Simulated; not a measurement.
**Magnetic state of Cr (Chromium) from several starts**

Aim: find out whether Cr (Chromium) carries moments, and which collinear order costs least.

Main program and level: unnamed code; PBE; plane-wave spin-polarised DFT, collinear, default PAW files, self-consistent single point.

### 1. The starting structure

It takes space group Im-3m (No. 229, cubic). The conventional cell has a = 2.884 Å, b = 2.884 Å, c = 2.884 Å, α = 90.00°, β = 90.00°, γ = 90.00°. Nearest to Cr lie 8 Cr at 2.50 Å.

### 2. Run 1 (ferro +)

The density is converged from the given moments; the state reached depends on that start.

All moments start parallel, the simplest order.

input.yaml reads:

```yaml
crystal:
  lattice:
    - [-1.44195, 1.44195, 1.44195]
    - [1.44195, -1.44195, 1.44195]
    - [1.44195, 1.44195, -1.44195]
  atoms:
    - { symbol: Cr, position: [0.0, 0.0, 0.0], spin: 2.5 }
magnetization:
  spin_polarized: true
kpoints:
  mp_grid: { grid: [16, 16, 16] }
hamiltonian:
  xc: pbe
scf:
  occupations: { method: fermi_dirac, width: 0.05 }
checkpoint:
  write: ground.run
  compress: false
  write_wavefunctions: false
  write_every: 100000
```

Run with:

```console
$ dft run input.yaml --threads 2 --pin off --max-ram 5120MiB --backend cpu --events-out ev --progress --plain --runs-dir out
```

Numbers of over 12 decimals in the logs are rounded to 6 here.

The log of the run:

```text
Engine: dft, aarch64-unknown-linux-gnu
Pseudopotentials: kind: paw
Pseudopotential: Cr, paw, valence charge 14, recommended cutoff 420 eV (normal), Cr.paw
Functional definition: PBE
  parameter kappa = 0.804
  parameter beta = 0.066725
  exchange = pbe_x(kappa = kappa, mu = beta*pi^2/3)
  correlation = pbe_c(beta = beta)
Crystal: 1 atoms, lattice volume = 11.993 Å³
Basis set: ecut = 420 eV, 225 PW (Γ)
Bands: 13, of which v1, the nominal top of the filled ones, is band 7 counted from 1 (6 counted from 0)
Symmetry: 48 space group operations
Space group: Im-3m (ITA 229), of the structure as read, at distance tolerance 2.3e-5 Å
Magnetic group: BNS 229.140 (UNI 1642), of the structure as read, at distance tolerance 2.3e-5 Å
k-points: 145 of 4096
Non-local potential: Cr, projectors of the file, l = 0: 3, l = 1: 2, l = 2: 3, l = 3: 1
PAW form: soft (Blöchl's): semilocal exchange-correlation on the pseudo side does not see the compensation charge
PAW one-centre angular grid: Cr, 590 points (default); XC on 64 Gauss nodes
Initial density: superposition of atomic densities (chi_scale 0.1, normalization cell)
Starting moments: Σ|m| = 2.5 μB on 1 of 1 site
Initial wavefunctions: pseudopotential atomic-orbital guess
Functional: x = pbe(κ = 0.804, μ = 0.219515), c = pbe(β = 0.066725)
SCF iter   1: F=—  HF=-3380.750301 eV  |F-HF|=—  |Δ(HF+E_count)|=         —  Δρ=3.07e-1 (↑3.07e-1 ↓1.16e-1)  dr2=5.79e0  dr2_m=4.30e0  M=0.095 μB ∫|m|=0.100 μB  β_m=0.30  ethr=3.10e-3  ⟨swp⟩=3.9  Hψ=17317  notcnv=0
Mixer restart at iter 1: flushing history
preconditioner: auto → none  [metal: Δε(μ)=0.007 eV  Ē_g=11.871 eV  σ=0.050 eV  W_gap=0.04  n_scr=0 (ndim 8)  ℏωp=26.3 eV  f_vac=0.000  D(μ)=0.56/eV (n_scr^D=0)]
SCF iter   2: F=—  HF=-3378.127743 eV  |F-HF|=—  |Δ(HF+E_count)|=    2.62e0  Δρ=1.51e-1 (↑1.51e-1 ↓1.23e-1)  dr2=2.69e-1  dr2_m=2.01e0  M=0.123 μB ∫|m|=0.123 μB  β_m=0.42  ethr=3.10e-3  ⟨swp⟩=2.0  Hψ=9587  notcnv=0  defer=275
SCF iter   3: F=—  HF=-3377.791614 eV  |F-HF|=—  |Δ(HF+E_count)|=   3.36e-1  Δρ=6.88e-2 (↑6.88e-2 ↓5.49e-2)  dr2=5.17e-2  dr2_m=4.09e-1  M=0.064 μB ∫|m|=0.064 μB  β_m=0.53  ethr=1.92e-3  ⟨swp⟩=2.0  Hψ=6175  notcnv=0  defer=230
SCF iter   4: F=—  HF=-3377.727801 eV  |F-HF|=—  |Δ(HF+E_count)|=   6.38e-2  Δρ=3.33e-3 (↑2.41e-3 ↓3.33e-3)  dr2=1.55e-3  dr2_m=5.23e-4  M=0.007 μB ∫|m|=0.008 μB  β_m=0.76  ethr=3.69e-4  ⟨swp⟩=2.1  Hψ=5614  notcnv=0  defer=228
SCF iter   5: F=—  HF=-3377.728203 eV  |F-HF|=—  |Δ(HF+E_count)|=   4.02e-4  Δρ=8.70e-4 (↑8.70e-4 ↓2.53e-4)  dr2=4.96e-5  dr2_m=3.26e-5  M=0.001 μB ∫|m|=0.002 μB  β_m=0.83  ethr=1.11e-5  ⟨swp⟩=1.3  Hψ=4240  notcnv=0  defer=221
SCF iter   6: F=—  HF=-3377.728200 eV  |F-HF|=—  |Δ(HF+E_count)|=   2.45e-6  Δρ=1.26e-4 (↑9.49e-5 ↓1.26e-4)  dr2=2.45e-7  dr2_m=1.29e-6  M=0.000 μB ∫|m|=0.001 μB  β_m=0.92  ethr=3.54e-7  ⟨swp⟩=2.0  Hψ=5140  notcnv=0  defer=221
SCF iter   7: F=—  HF=-3377.728202 eV  |F-HF|=—  |Δ(HF+E_count)|=   1.88e-6  Δρ=2.38e-5 (↑9.34e-6 ↓2.38e-5)  dr2=7.97e-8  dr2_m=1.10e-8  M=0.000 μB ∫|m|=0.000 μB  β_m=0.96  ethr=1.75e-9  ⟨swp⟩=2.0  Hψ=5845  notcnv=0  defer=221
SCF iter   8: F=—  HF=-3377.728202 eV  |F-HF|=—  |Δ(HF+E_count)|=   2.71e-8  Δρ=2.36e-6 (↑9.85e-7 ↓2.36e-6)  dr2=6.12e-10  dr2_m=1.82e-10  M=-0.000 μB ∫|m|=0.000 μB  β_m=0.98  ethr=5.70e-10  ⟨swp⟩=2.7  Hψ=5479  notcnv=0  defer=221
SCF iter   9: F=—  HF=-3377.728202 eV  |F-HF|=—  |Δ(HF+E_count)|=  3.00e-11  Δρ=3.18e-7 (↑3.18e-7 ↓2.94e-7)  dr2=2.99e-11  dr2_m=1.52e-12  M=0.000 μB ∫|m|=0.000 μB  β_m=0.99  ethr=4.37e-12  ⟨swp⟩=2.5  Hψ=5404  notcnv=0  defer=221
SCF iter  10: F=-3377.728202 eV  HF=-3377.728202 eV  |F-HF|=9.09e-13  |Δ(HF+E_count)|=  5.46e-12  Δρ=6.24e-8 (↑3.18e-8 ↓6.24e-8)  dr2=7.99e-13  dr2_m=5.17e-14  M=0.000 μB ∫|m|=0.000 μB  ethr=1.00e-12  ⟨swp⟩=1.0  Hψ=8701  notcnv=0
SCF 1 converged in 10 iterations: F = -3377.728202 eV  dr2 = 7.99e-13
  greatest PAW one-centre occupation: 1.000 electrons in one spin orbital (limit 2), on the Cr atom at site 0 (counted from 0), in its partial waves of l = 0
WARN: the starting moments were not kept: the SCF closed with an absolute magnetisation of 2.1e-7 μB, where they sum to 2.5 μB in size (1 site). That is at most 0.1 of that sum. Measured as dr2_m measures the in/out step, that magnetisation stands 3.1e-14 eV from none, at or under the dr2_threshold of 1.0e-7 eV: it is no larger than a step whose dr2_m would equal this threshold. The system may hold no moment; this SC [...]
SCF converged after 10 iterations
Magnetization: 0.0000 μB (7.0000 up, 7.0000 down)
Absolute magnetization: 0.0000 μB (∫|ρ↑−ρ↓|, with the PAW one-centre terms)
Spin contamination: 0.0000 ħ² per cell (⟨S²⟩ above its minimum at these occupations)
Per-site moments (μB) at R_I (Å): [(1.2763915829143988e-7, 1.030231)]
Free energy (F): -3377.728202 eV
Harris-Foulkes:  -3377.728202 eV  (|F-HF|=9.09e-13)
Internal energy: -3377.722743 eV  (E = F + TS)
E sigma→0 (E₀):  -3377.725472 eV
Entropy (-TS):   -0.005459 eV (-5.459 meV/atom)
Fermi energy:    18.579919 eV
--- Per-component energies (eV) ---
  E_band       = -155.691307
  E_kinetic    = 342.321305
  E_local      = -1207.003246  (includes V_loc(G=0)·N_el)
  E_nonlocal   = 78.057293
  E_hartree    = 523.973563
  E_xc         = -139.897088
  E_vxc        = -178.473755  (∫ρ·V_xc dr)
  E_paw        = -1194.405931  (= ΣΔE_a)
  E_vpaw       = -238.540380  (= ΣTr[D̂ρ^β])
  E_aug_tail   = 0.000391  (compensation charges beyond the density's cutoff)
  E_ewald      = -1780.769030
  E_smearing   = -0.005459  (= −TS)
  E_closure    = 0.000000  (closes the sum)
  Σ components = -3377.728202   (vs F -3377.728202, Δ=0.00e0)
```

Run time: 1.7 s. Hardware: 2 threads of Arm Neoverse V2, shared host; peak memory 0.28 GiB.

Reading the cycles: dr2 is the Hartree energy of the density residual (eV), the measure of convergence; HF is the Harris–Foulkes estimate of the energy, which meets the free energy F at convergence.

The site moment vanishes on all atoms.

The run ends non-magnetic by the rule used here (no moment over 0.15 μB; the largest is 0.000).

### 3. Run 2 (antiferro q=(1/2,1/2,1/2) +−)

Wavevectors q are in fractions of the reciprocal vectors of the first cell as typed.

Opposed moments come next; the k mesh has the same density, so that energies compare.

This order needs a doubled cell of 2 atoms.

input.yaml, the sections that differ from step 2:

```yaml
crystal:
  lattice:
    - [-2.8839, 2.8839, 2.8839]
    - [0.0, 0.0, 2.8839]
    - [0.0, 2.8839, 0.0]
  atoms:
    - { symbol: Cr, position: [0.0, 0.0, 0.0], spin: 2.5 }
    - { symbol: Cr, position: [0.5, 0.0, 0.0], spin: -2.5 }
kpoints:
  mp_grid: { grid: [8, 16, 16] }
# magnetization, hamiltonian, scf, checkpoint: as in step 2
```

The log of the run:

```text
[...]
Crystal: 2 atoms, lattice volume = 23.985 Å³
Basis set: ecut = 420 eV, 461 PW (Γ)
Bands: 21, of which v1, the nominal top of the filled ones, is band 14 counted from 1 (13 counted from 0)
[... 1 set-up line as in the run before ...]
[...]
k-points: 85 of 2048
[...]
Starting moments: Σ|m| = 5 μB on 2 of 2 sites
Starting magnetic order: antiferromagnet; a translation exchanges its spin sublattices: spin-degenerate at every k-point
[...]
SCF iter   1: F=—  HF=-6761.326343 eV  |F-HF|=—  |Δ(HF+E_count)|=         —  Δρ=1.96e-1 (↑1.96e-1 ↓1.96e-1)  dr2=1.13e1  dr2_m=5.32e0  M=0.000 μB ∫|m|=0.934 μB  β_m=0.30  ethr=3.10e-3  ⟨swp⟩=3.7  Hψ=6207  notcnv=0  defer=1
[...]
SCF iter  11: F=-6755.496574 eV  HF=-6755.496574 eV  |F-HF|=2.18e-11  |Δ(HF+E_count)|=  9.09e-13  Δρ=2.46e-7 (↑2.46e-7 ↓2.46e-7)  dr2=2.77e-11  dr2_m=5.01e-12  M=0.000 μB ∫|m|=2.424 μB  ethr=1.00e-12  ⟨swp⟩=1.0  Hψ=4420  notcnv=0
SCF 1 converged in 11 iterations: F = -6755.496574 eV  dr2 = 2.77e-11
[...]
SCF converged after 11 iterations
Magnetization: 0.0000 μB (14.0000 up, 14.0000 down)
Absolute magnetization: 2.4241 μB (∫|ρ↑−ρ↓|, with the PAW one-centre terms)
[...]
Per-site moments (μB) at R_I (Å): [(1.130291, 1.030231), (-1.130291, 1.030231)]
Free energy (F): -6755.496574 eV
[...]
Internal energy: -6755.490975 eV  (E = F + TS)
E sigma→0 (E₀):  -6755.493774 eV
Entropy (-TS):   -0.005599 eV (-2.800 meV/atom)
Fermi energy:    18.559661 eV
[...]
```

Run time: 2.5 s. Hardware: 2 threads; peak memory 0.35 GiB; 4.6 s of CPU time.

Site moment by atom:

| atom | site moment (μB) |
| --- | --- |
| Cr1 | 1.13 |
| Cr2 | -1.13 |

The run ends antiferromagnetic, with moments up to 1.13 μB, 20.1 meV an atom below the first run in free energy.

### 4. Start 3: antiferro q=(0,0,1/2) +−

The density is converged from the given moments; the state reached depends on that start.

The cell is doubled to 2 atoms to hold this order.

This run holds the same structure in another cell (a 4.995 → 2.498 Å, b 2.884 → 2.498 Å, c 2.884 → 4.995 Å, α 90.0 → 109.5°, β 54.7 → 109.5°, γ 54.7 → 109.5°).

input.yaml, the sections that differ from step 3:

```yaml
crystal:
  lattice:
    - [-1.44195, 1.44195, 1.44195]
    - [1.44195, -1.44195, 1.44195]
    - [2.8839, 2.8839, -2.8839]
  atoms:
    - { symbol: Cr, position: [0.0, 0.0, 0.0], spin: 2.5 }
    - { symbol: Cr, position: [0.0, 0.0, 0.5], spin: -2.5 }
kpoints:
  mp_grid: { grid: [16, 16, 8] }
# magnetization, hamiltonian, scf, checkpoint: as in step 3
```

The log of the run:

```text
[...]
Crystal: 2 atoms, lattice volume = 23.985 Å³
Basis set: ecut = 420 eV, 459 PW (Γ)
Bands: 21, of which v1, the nominal top of the filled ones, is band 14 counted from 1 (13 counted from 0)
Symmetry: 8 space group operations
[...]
k-points: 333 of 2048
[...]
Starting moments: Σ|m| = 5 μB on 2 of 2 sites
[...]
k-point 0 ↑: bands = [... 10 lower, 16.2680, 17.7427, 17.7427, 17.7427, 19.6030, 19.7029, 19.7124, 19.7124, ... 3 higher]
  k-point 1 ↑: bands = [... 10 lower, 16.3184, 17.6797, 17.7324, 17.8539, 19.1095, 19.6423, 19.7171, 19.7268, ... 3 higher]
  k-point 2 ↑: bands = [... 10 lower, 16.4639, 17.5038, 17.6794, 18.1781, 18.2231, 19.4890, 19.6371, 19.7332, ... 3 higher]
  k-point 332 ↓: bands = [... 10 lower, 15.9285, 15.9285, 18.1410, 18.1410, 18.9737, 18.9737, 21.1304, 21.1304, ... 3 higher]
[key lines of the parts left out:]
SCF converged after 11 iterations
Magnetization: 0.0000 μB (14.0000 up, 14.0000 down)
Free energy (F): -6755.456404 eV
Fermi energy:    18.579920 eV
```

Elapsed: 14 s, on 2 threads; peak memory 0.61 GiB; 27 s of CPU time.

The site moment vanishes on all atoms.

The run ends non-magnetic by the rule used here (no moment over 0.15 μB; the largest is 0.000).

### 5. Ranking

Lowest of the starts tried; no proof of the ground state; «order kept» is no where a typed moment turned over or fell under 0.15 μB. Ranking, by row:

```csv
typed order,final state,order kept,energy over the lowest (meV an atom),energy (meV a magnetic atom),largest moment (μB),net moment (μB a cell),atoms
"antiferro q=(1/2,1/2,1/2) +-",antiferromagnetic,yes,0,0,1.13,0,2
"antiferro q=(0,0,1/2) +-",non-magnetic,no,20.09,20.09,0,0,2
ferro +,non-magnetic,no,20.09,20.09,0,0,1
```

### 6. What came out

```
lowest state found                : antiferromagnetic (typed antiferro q=(1/2,1/2,1/2) +−)
largest site moment in that state : 1.13 μB
net moment a cell in that state   : 0 μB
next state                        : non-magnetic, 20.1 meV a magnetic atom higher
```

Of the runs that finished, the antiferromagnetic state from the start «antiferro q=(1/2,1/2,1/2) +−» lies lowest, with moments up to 1.13 μB, 20 meV a magnetic atom below the next, a non-magnetic state. That difference is the free energy gained by forming the moments at this smearing; at zero width it is larger. 2 of 3 starts lost or turned typed moments, so their energies belong to the state reached, not the one typed.

Caveats: Only free energies at a smearing of 0.05 eV are compared; with states at the Fermi level the differences shift at zero width. Only 2 distinct end states were reached, which is no proof of the ground state: further patterns and wavevectors are not in the ranking. The cell is a database entry; whether it is the phase that this substance takes at low temperature was not checked, so the results belong to this structure alone.

[Logs and program files are shortened in this print: banners, set-up blocks, solver, clock and traceback lines can be left out without a mark of their own.]

[Logs are printed without paths, hosts, clocks, repeated set-up lines and the standing remarks that a program may print on its own settings, such as how far it seeks lower states.]

[Hosts, paths, dates, database ids (printed as entryN), source tags and the programs' standing remarks are cut or masked in the printed files.]

[Where a cell is said to come from a database of computed structures, the database is the Materials Project.]
